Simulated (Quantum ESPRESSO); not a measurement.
## Fixed-spin-moment curve of MnPd

Aim: the energy of MnPd as a function of the total spin moment of its primitive cell.

Main program and level: Quantum ESPRESSO 7.5; PBE; plane waves with GBRV 1.5 PBE potentials, no spin-orbit coupling.

**1. The starting structure**

Symmetry: P4/mmm, No. 123, tetragonal system. The conventional cell has a = 2.877 Å, b = 2.877 Å, c = 3.585 Å, α = 90.00°, β = 90.00°, γ = 90.00°. Mn has 8 Pd at 2.71 Å and 4 Mn at 2.88 Å nearest. Pd has 8 Mn at 2.71 Å and 4 Pd at 2.88 Å nearest. Farther neighbours are not listed.

The cell comes from the Crystallography Open Database.

**2. No moment imposed**

The input, pw.in:

```
&CONTROL
  calculation = 'scf'
  prefix = 'pwscf'
  outdir = './tmp'
  pseudo_dir = './pseudo'
  disk_io = 'nowf'
/
&SYSTEM
  ibrav = 0
  celldm(1) = 8
  nat = 2
  ntyp = 2
  ecutwfc = 40
  ecutrho = 280
  nbnd = 24
  occupations = 'smearing'
  smearing = 'fd'
  degauss = 0.00734986
  nspin = 2
  starting_magnetization(1) = 0.2333
  starting_magnetization(2) = 0
/
&ELECTRONS
  conv_thr = 4d-09
  electron_maxstep = 150
  mixing_beta = 0.3
/
ATOMIC_SPECIES
Mn     54.9380 mn_pbe_v1.5.uspp.F.UPF
Pd    106.4200 pd_pbe_v1.4.uspp.F.UPF
CELL_PARAMETERS alat
   0.6795927575685    0.0000000000000    0.0000000000000
   0.0000000000000    0.6795927575685    0.0000000000000
   0.0000000000000    0.0000000000000    0.8468335195979
ATOMIC_POSITIONS crystal
Mn      0.0000000000    0.0000000000    0.0000000000
Pd      0.5000000000    0.5000000000    0.5000000000
K_POINTS automatic
10 10 10 0 0 0
```

The run is started by

```bash
OMP_NUM_THREADS=1 mpirun -n 2 pw.x -nk 2 -in pw.in > pw.out
```

Output:

```text
Program PWSCF v.7.5 starts

     Message from routine setup:
     using ibrav=0 with symmetry is DISCOURAGED, use correct ibrav instead

     K-points division:     npool     =       2
     Subspace diagonalization in iterative solution of the eigenvalue problem:

     G-vector sticks info
     --------------------
     sticks:   dense  smooth     PW     G-vecs:    dense   smooth      PW
     Sum         665     373    121                15821     6855    1263

     Using Slab Decomposition

     bravais-lattice index     =            0
     lattice parameter (alat)  =       8.0000  a.u.
     unit-cell volume          =     200.2468 (a.u.)^3
     number of atoms/cell      =            2
     number of atomic types    =            2
     number of electrons       =        31.00
     number of Kohn-Sham states=           24
     kinetic-energy cutoff     =      40.0000  Ry
     charge density cutoff     =     280.0000  Ry
     scf convergence threshold =      4.0E-09
     mixing beta               =       0.3000
     number of iterations used =            8  plain     mixing
     Exchange-correlation=  SLA  PW   PBX  PBC
                           (   1   4   3   4   0   0   0)

     celldm(1)=   8.000000  celldm(2)=   0.000000  celldm(3)=   0.000000
     celldm(4)=   0.000000  celldm(5)=   0.000000  celldm(6)=   0.000000

     crystal axes: (cart. coord. in units of alat)
               a(1) = (   0.679593   0.000000   0.000000 )
               a(2) = (   0.000000   0.679593   0.000000 )
               a(3) = (   0.000000   0.000000   0.846834 )

     reciprocal axes: (cart. coord. in units 2 pi/alat)
               b(1) = (  1.471469  0.000000  0.000000 )
               b(2) = (  0.000000  1.471469  0.000000 )
               b(3) = (  0.000000  0.000000  1.180870 )

     PseudoPot. # 1 for Mn read from file:
     mn_pbe_v1.5.uspp.F.UPF
     Pseudo is Ultrasoft + core correction, Zval = 15.0
     Generated by new atomic code, or converted to UPF format
     Using radial grid of  859 points,  6 beta functions with:
                l(1) =   0
                l(2) =   0
                l(3) =   1
                l(4) =   1
                l(5) =   2
                l(6) =   2
     Q(r) pseudized with  8 coefficients,  rinner =    0.950   0.950   0.950
                                                       0.950   0.950

     PseudoPot. # 2 for Pd read from file:
     pd_pbe_v1.4.uspp.F.UPF
     Pseudo is Ultrasoft + core correction, Zval = 16.0
     Generated by new atomic code, or converted to UPF format
     Using radial grid of  887 points,  6 beta functions with:
                l(1) =   0
                l(2) =   0
                l(3) =   1
                l(4) =   1
                l(5) =   2
                l(6) =   2
     Q(r) pseudized with  8 coefficients,  rinner =    1.130   1.130   1.130
                                                       1.130   1.130

     atomic species   valence    mass     pseudopotential
     Mn               15.00    54.93800     Mn( 1.00)
     Pd               16.00   106.42000     Pd( 1.00)

     Starting magnetic structure
     atomic species   magnetization
     Mn              0.233
     Pd              0.000

     16 Sym. Ops., with inversion, found

   Cartesian axes

     site n.     atom                  positions (alat units)
         1        Mn     tau(   1) = (   0.0000000   0.0000000   0.0000000  )
         2        Pd     tau(   2) = (   0.3397964   0.3397964   0.4234168  )

     number of k points=   126  Fermi-Dirac smearing, width (Ry)=  0.0073

     Number of k-points >= 100: set verbosity='high' to print them.

     Dense  grid:    15821 G-vectors     FFT dimensions: (  30,  30,  40)

     Smooth grid:     6855 G-vectors     FFT dimensions: (  24,  24,  27)

     Check: negative core charge=   -0.000035
     Generating pointlists ...
     new r_m :   0.2642 (alat units)  2.1136 (a.u.) for type    1
     new r_m :   0.2642 (alat units)  2.1136 (a.u.) for type    2

     Initial potential from superposition of free atoms

     starting charge      29.9999, renormalised to      31.0000

     negative rho (up, down):  4.085E-02 4.092E-02
     Starting wfcs are   25 randomized atomic wfcs

     Self-consistent Calculation

     iteration #  1     ecut=    40.00 Ry     beta= 0.30
     Davidson diagonalization with overlap
     ethr =  1.00E-02,  avg # of iterations =  4.2

     negative rho (up, down):  4.033E-02 4.040E-02

     total energy              =    -408.92902574 Ry
     estimated scf accuracy    <       4.03979151 Ry

     total magnetization       =     2.57 Bohr mag/cell
     absolute magnetization    =     2.73 Bohr mag/cell

     iteration #  2     ecut=    40.00 Ry     beta= 0.30
     Davidson diagonalization with overlap
     ethr =  1.00E-02,  avg # of iterations =  2.0

     negative rho (up, down):  4.092E-02 4.097E-02

     total energy              =    -409.42372191 Ry
     estimated scf accuracy    <       3.66151345 Ry

     total magnetization       =     2.60 Bohr mag/cell
     absolute magnetization    =     2.65 Bohr mag/cell

     iteration #  3     ecut=    40.00 Ry     beta= 0.30
     Davidson diagonalization with overlap
     ethr =  1.00E-02,  avg # of iterations =  1.2

     negative rho (up, down):  4.110E-02 4.096E-02

     total energy              =    -409.90685000 Ry
     estimated scf accuracy    <       0.12865349 Ry

     total magnetization       =     4.04 Bohr mag/cell
     absolute magnetization    =     4.07 Bohr mag/cell

     [... further iterations left out ...]

     iteration # 10     ecut=    40.00 Ry     beta= 0.30
     Davidson diagonalization with overlap
     ethr =  7.57E-08,  avg # of iterations =  1.5

     negative rho (up, down):  4.184E-02 4.144E-02

     total energy              =    -409.93843582 Ry
     estimated scf accuracy    <       0.00000507 Ry

     total magnetization       =     4.35 Bohr mag/cell
     absolute magnetization    =     4.45 Bohr mag/cell

     iteration # 11     ecut=    40.00 Ry     beta= 0.30
     Davidson diagonalization with overlap
     ethr =  1.64E-08,  avg # of iterations =  1.0

     negative rho (up, down):  4.184E-02 4.144E-02

     total energy              =    -409.93843640 Ry
     estimated scf accuracy    <       0.00000010 Ry

     total magnetization       =     4.35 Bohr mag/cell
     absolute magnetization    =     4.45 Bohr mag/cell

     iteration # 12     ecut=    40.00 Ry     beta= 0.30
     Davidson diagonalization with overlap
     ethr =  3.19E-10,  avg # of iterations =  2.0

     negative rho (up, down):  4.184E-02 4.144E-02

     total energy              =    -409.93843644 Ry
     estimated scf accuracy    <          9.4E-09 Ry

     total magnetization       =     4.35 Bohr mag/cell
     absolute magnetization    =     4.45 Bohr mag/cell

     iteration # 13     ecut=    40.00 Ry     beta= 0.30
     Davidson diagonalization with overlap
     ethr =  3.02E-11,  avg # of iterations =  1.7

     negative rho (up, down):  4.184E-02 4.144E-02

     Magnetic moment per site  (integrated on atomic sphere of radius R)
     atom   1 (R=0.264)  charge= 13.5433  magn=  3.8867
     atom   2 (R=0.264)  charge= 14.3944  magn=  0.3560

     End of self-consistent calculation

     Number of k-points >= 100: set verbosity='high' to print the bands.

     the Fermi energy is    16.8854 ev

!    total energy              =    -409.93843645 Ry
     estimated scf accuracy    <          1.4E-09 Ry
     smearing contrib. (-TS)   =      -0.00227177 Ry
     internal energy E=F+TS    =    -409.93616468 Ry

     The total energy is F=E-TS. E is the sum of the following terms:
     one-electron contribution =    -146.12169157 Ry
     hartree contribution      =      93.26540060 Ry
     xc contribution           =     -58.06748860 Ry
     ewald contribution        =    -299.01238511 Ry

     total magnetization       =     4.35 Bohr mag/cell
     absolute magnetization    =     4.45 Bohr mag/cell

     convergence has been achieved in  13 iterations

=------------------------------------------------------------------------------=
   JOB DONE.
=------------------------------------------------------------------------------=
```

Wall time 74 s (2 MPI ranks of Arm Neoverse N1, shared host); peak memory 0.24 GiB; 2.5 min of CPU time.

Spin moment in the atom's sphere by atom:

| atom | spin moment in the atom's sphere (μB) |
| --- | --- |
| Mn1 | 3.89 |
| Pd2 | 0.36 |

Numbers from this step:

| Property | Result |
| --- | --- |
| smearing term TS | 0.03091 eV |
| magnetization | 4.345 μB |
| absolute magnetization | 4.446 μB |
| final state | ferromagnetic |

**3. Moment fixed at 0 μB**

The two spin channels are filled to separate Fermi energies, so that the total moment meets the target. Half of the up one less the down one is the slope dE/dM.

Changes to pw.in since step 2:

```diff
@@ -14,3 +14,3 @@
   ecutrho = 280
-  nbnd = 24
+  nbnd = 26
   occupations = 'smearing'
@@ -19,4 +19,5 @@
   nspin = 2
-  starting_magnetization(1) = 0.2333
+  starting_magnetization(1) = 0.0117
   starting_magnetization(2) = 0
+  tot_magnetization = 0
 /
```

Output:

```text
     [... lines left out ...]
Program PWSCF v.7.5 starts
     [... lines left out ...]
     number of atoms/cell      =            2
     [... lines left out ...]
     number of electrons       =        31.00 (up:  15.50, down:  15.50)
     number of Kohn-Sham states=           26
     kinetic-energy cutoff     =      40.0000  Ry
     charge density cutoff     =     280.0000  Ry
     scf convergence threshold =      4.0E-09
     [... lines left out ...]
     16 Sym. Ops., with inversion, found
     [... lines left out ...]
     number of k points=   126  Fermi-Dirac smearing, width (Ry)=  0.0073
     [... lines left out ...]
     iteration # 22     ecut=    40.00 Ry     beta= 0.30
     [... lines left out ...]
     Magnetic moment per site  (integrated on atomic sphere of radius R)
     atom   1 (R=0.264)  charge= 13.5769  magn=  0.0001
     atom   2 (R=0.264)  charge= 14.3265  magn= -0.0001
     [... lines left out ...]
     the spin up/dw Fermi energies are    16.4232   16.4234 ev
!    total energy              =    -409.84353783 Ry
     estimated scf accuracy    <          2.3E-09 Ry
     smearing contrib. (-TS)   =      -0.01322356 Ry
     [... lines left out ...]
     total magnetization       =     0.00 Bohr mag/cell
     absolute magnetization    =     0.00 Bohr mag/cell
     convergence has been achieved in  22 iterations
```

It took 2.1 min on 2 MPI ranks; peak memory 0.24 GiB.

Numbers from this step:

```
magnetization                                 : 0 μB
absolute magnetization                        : 0 μB
half the difference of the two Fermi energies : -0.1 meV
largest moment                                : 0 μB
```

**4. Moment fixed at 0.733 μB**

Changes to pw.in since step 3:

```diff
@@ -19,5 +19,5 @@
   nspin = 2
-  starting_magnetization(1) = 0.0117
+  starting_magnetization(1) = 0.0489
   starting_magnetization(2) = 0
-  tot_magnetization = 0
+  tot_magnetization = 0.733
 /
```

Output:

```text
     [... lines left out ...]
Program PWSCF v.7.5 starts
     [... lines left out ...]
     number of atoms/cell      =            2
     [... lines left out ...]
     number of electrons       =        31.00 (up:  15.87, down:  15.13)
     number of Kohn-Sham states=           26
     kinetic-energy cutoff     =      40.0000  Ry
     charge density cutoff     =     280.0000  Ry
     scf convergence threshold =      4.0E-09
     [... lines left out ...]
     16 Sym. Ops., with inversion, found
     [... lines left out ...]
     number of k points=   126  Fermi-Dirac smearing, width (Ry)=  0.0073
     [... lines left out ...]
     iteration # 19     ecut=    40.00 Ry     beta= 0.30
     [... lines left out ...]
     Magnetic moment per site  (integrated on atomic sphere of radius R)
     atom   1 (R=0.264)  charge= 13.5749  magn=  0.8514
     atom   2 (R=0.264)  charge= 14.3284  magn= -0.0933
     [... lines left out ...]
     the spin up/dw Fermi energies are    16.2237   16.6828 ev
!    total energy              =    -409.85178703 Ry
     estimated scf accuracy    <          1.4E-09 Ry
     smearing contrib. (-TS)   =      -0.01014967 Ry
     [... lines left out ...]
     total magnetization       =     0.73 Bohr mag/cell
     absolute magnetization    =     1.03 Bohr mag/cell
     convergence has been achieved in  19 iterations
```

The job ended after 1.9 min (2 MPI ranks; peak memory 0.24 GiB; 3.9 min of CPU time).

Spin moment in the atom's sphere by atom:

| atom | spin moment in the atom's sphere (μB) |
| --- | --- |
| Mn1 | 0.851 |
| Pd2 | -0.093 |

This step gave:

```yaml
magnetization: 0.733 μB
absolute_magnetization: 1.032 μB
half_the_difference_of_the_two_fermi_energies: -229.5 meV
```

**5. Moment fixed at 1.467 μB**

Changes to pw.in since step 4:

```diff
@@ -19,5 +19,5 @@
   nspin = 2
-  starting_magnetization(1) = 0.0489
+  starting_magnetization(1) = 0.0978
   starting_magnetization(2) = 0
-  tot_magnetization = 0.733
+  tot_magnetization = 1.467
 /
```

Output:

```text
     [... lines left out ...]
Program PWSCF v.7.5 starts
     [... lines left out ...]
     number of atoms/cell      =            2
     [... lines left out ...]
     number of electrons       =        31.00 (up:  16.23, down:  14.77)
     number of Kohn-Sham states=           26
     kinetic-energy cutoff     =      40.0000  Ry
     charge density cutoff     =     280.0000  Ry
     scf convergence threshold =      4.0E-09
     [... lines left out ...]
     16 Sym. Ops., with inversion, found
     [... lines left out ...]
     number of k points=   126  Fermi-Dirac smearing, width (Ry)=  0.0073
     [... lines left out ...]
     iteration # 15     ecut=    40.00 Ry     beta= 0.30
     [... lines left out ...]
     Magnetic moment per site  (integrated on atomic sphere of radius R)
     atom   1 (R=0.264)  charge= 13.5723  magn=  1.5668
     atom   2 (R=0.264)  charge= 14.3332  magn= -0.0662
     [... lines left out ...]
     the spin up/dw Fermi energies are    16.1681   16.7598 ev
!    total energy              =    -409.86626476 Ry
     estimated scf accuracy    <          3.1E-09 Ry
     smearing contrib. (-TS)   =      -0.00891825 Ry
     [... lines left out ...]
     total magnetization       =     1.47 Bohr mag/cell
     absolute magnetization    =     1.76 Bohr mag/cell
     convergence has been achieved in  15 iterations
```

Elapsed: 89 s, on 2 MPI ranks; peak memory 0.24 GiB; 3 min of CPU time.

This step gave:

| Property | Result |
| --- | --- |
| magnetization | 1.467 μB |
| absolute magnetization | 1.757 μB |
| half the difference of the two Fermi energies | -295.8 meV |
| largest moment | 1.567 μB |

**6. E(M)**

The runs not shown differ in the target, the start and the number of states alone. The point at 4.35 μB is the free run, entered with slope zero.

Energy over the lowest against total spin moment:

| total spin moment (μB a cell) | energy over the lowest (meV a cell) |
| --- | --- |
| 0.00 | 1291 |
| 0.73 | 1179 |
| 1.47 | 982 |
| 2.20 | 750 |
| 2.93 | 476 |
| 3.67 | 175 |
| 4.35 | 0 |
| 4.40 | 1.91 |
| 5.13 | 346 |
| 5.87 | 1346 |

dE/dM against total spin moment:

| total spin moment (μB a cell) | dE/dM (meV/μB) |
| --- | --- |
| 0.00 | -0.117 |
| 0.73 | -230 |
| 1.47 | -296 |
| 2.20 | -339 |
| 2.93 | -409 |
| 3.67 | -382 |
| 4.35 | 0 |
| 4.40 | 68.6 |
| 5.13 | 901 |
| 5.87 | 1791 |

The largest site moment by total spin moment:

| total spin moment (μB a cell) | largest site moment (μB) |
| --- | --- |
| 0.00 | 8.7e-5 |
| 0.73 | 0.851 |
| 1.47 | 1.57 |
| 2.20 | 2.23 |
| 2.93 | 2.90 |
| 3.67 | 3.47 |
| 4.35 | 3.89 |
| 4.40 | 3.92 |
| 5.13 | 4.21 |
| 5.87 | 4.44 |

**7. Summary of results**

```json
{
 "moment of the free run": "4.35 μB a cell",
 "energy at zero total moment": "1291 meV a cell over the lowest",
 "ΔE/ΔM² from the lowest point to 5.13 and to 3.67 μB": "557 and 380 meV/μB²"
}
```

What this shows: At zero total moment the site moments vanish, so the 1291 meV a cell is the energy of forming them. The points show one minimum alone. The cell holds one seeded atom, so opposed orders, which may lie lower, cannot form in it. Energies are free energies at an electronic temperature of 1160 K, which lowers moments and differences where the moments are itinerant.

[Logs and program files are shortened in this print: banners, set-up blocks, solver, clock and traceback lines can be left out without a mark of their own.]

[Logs are printed without paths, hosts, clocks, repeated set-up lines and the standing remarks that a program may print on its own settings, such as how far it seeks lower states.]

[Hosts, paths, dates, database ids (printed as entryN), source tags and the programs' standing remarks are cut or masked in the printed files.]

[Where a cell is said to come from a database of computed structures, the database is the Materials Project.]
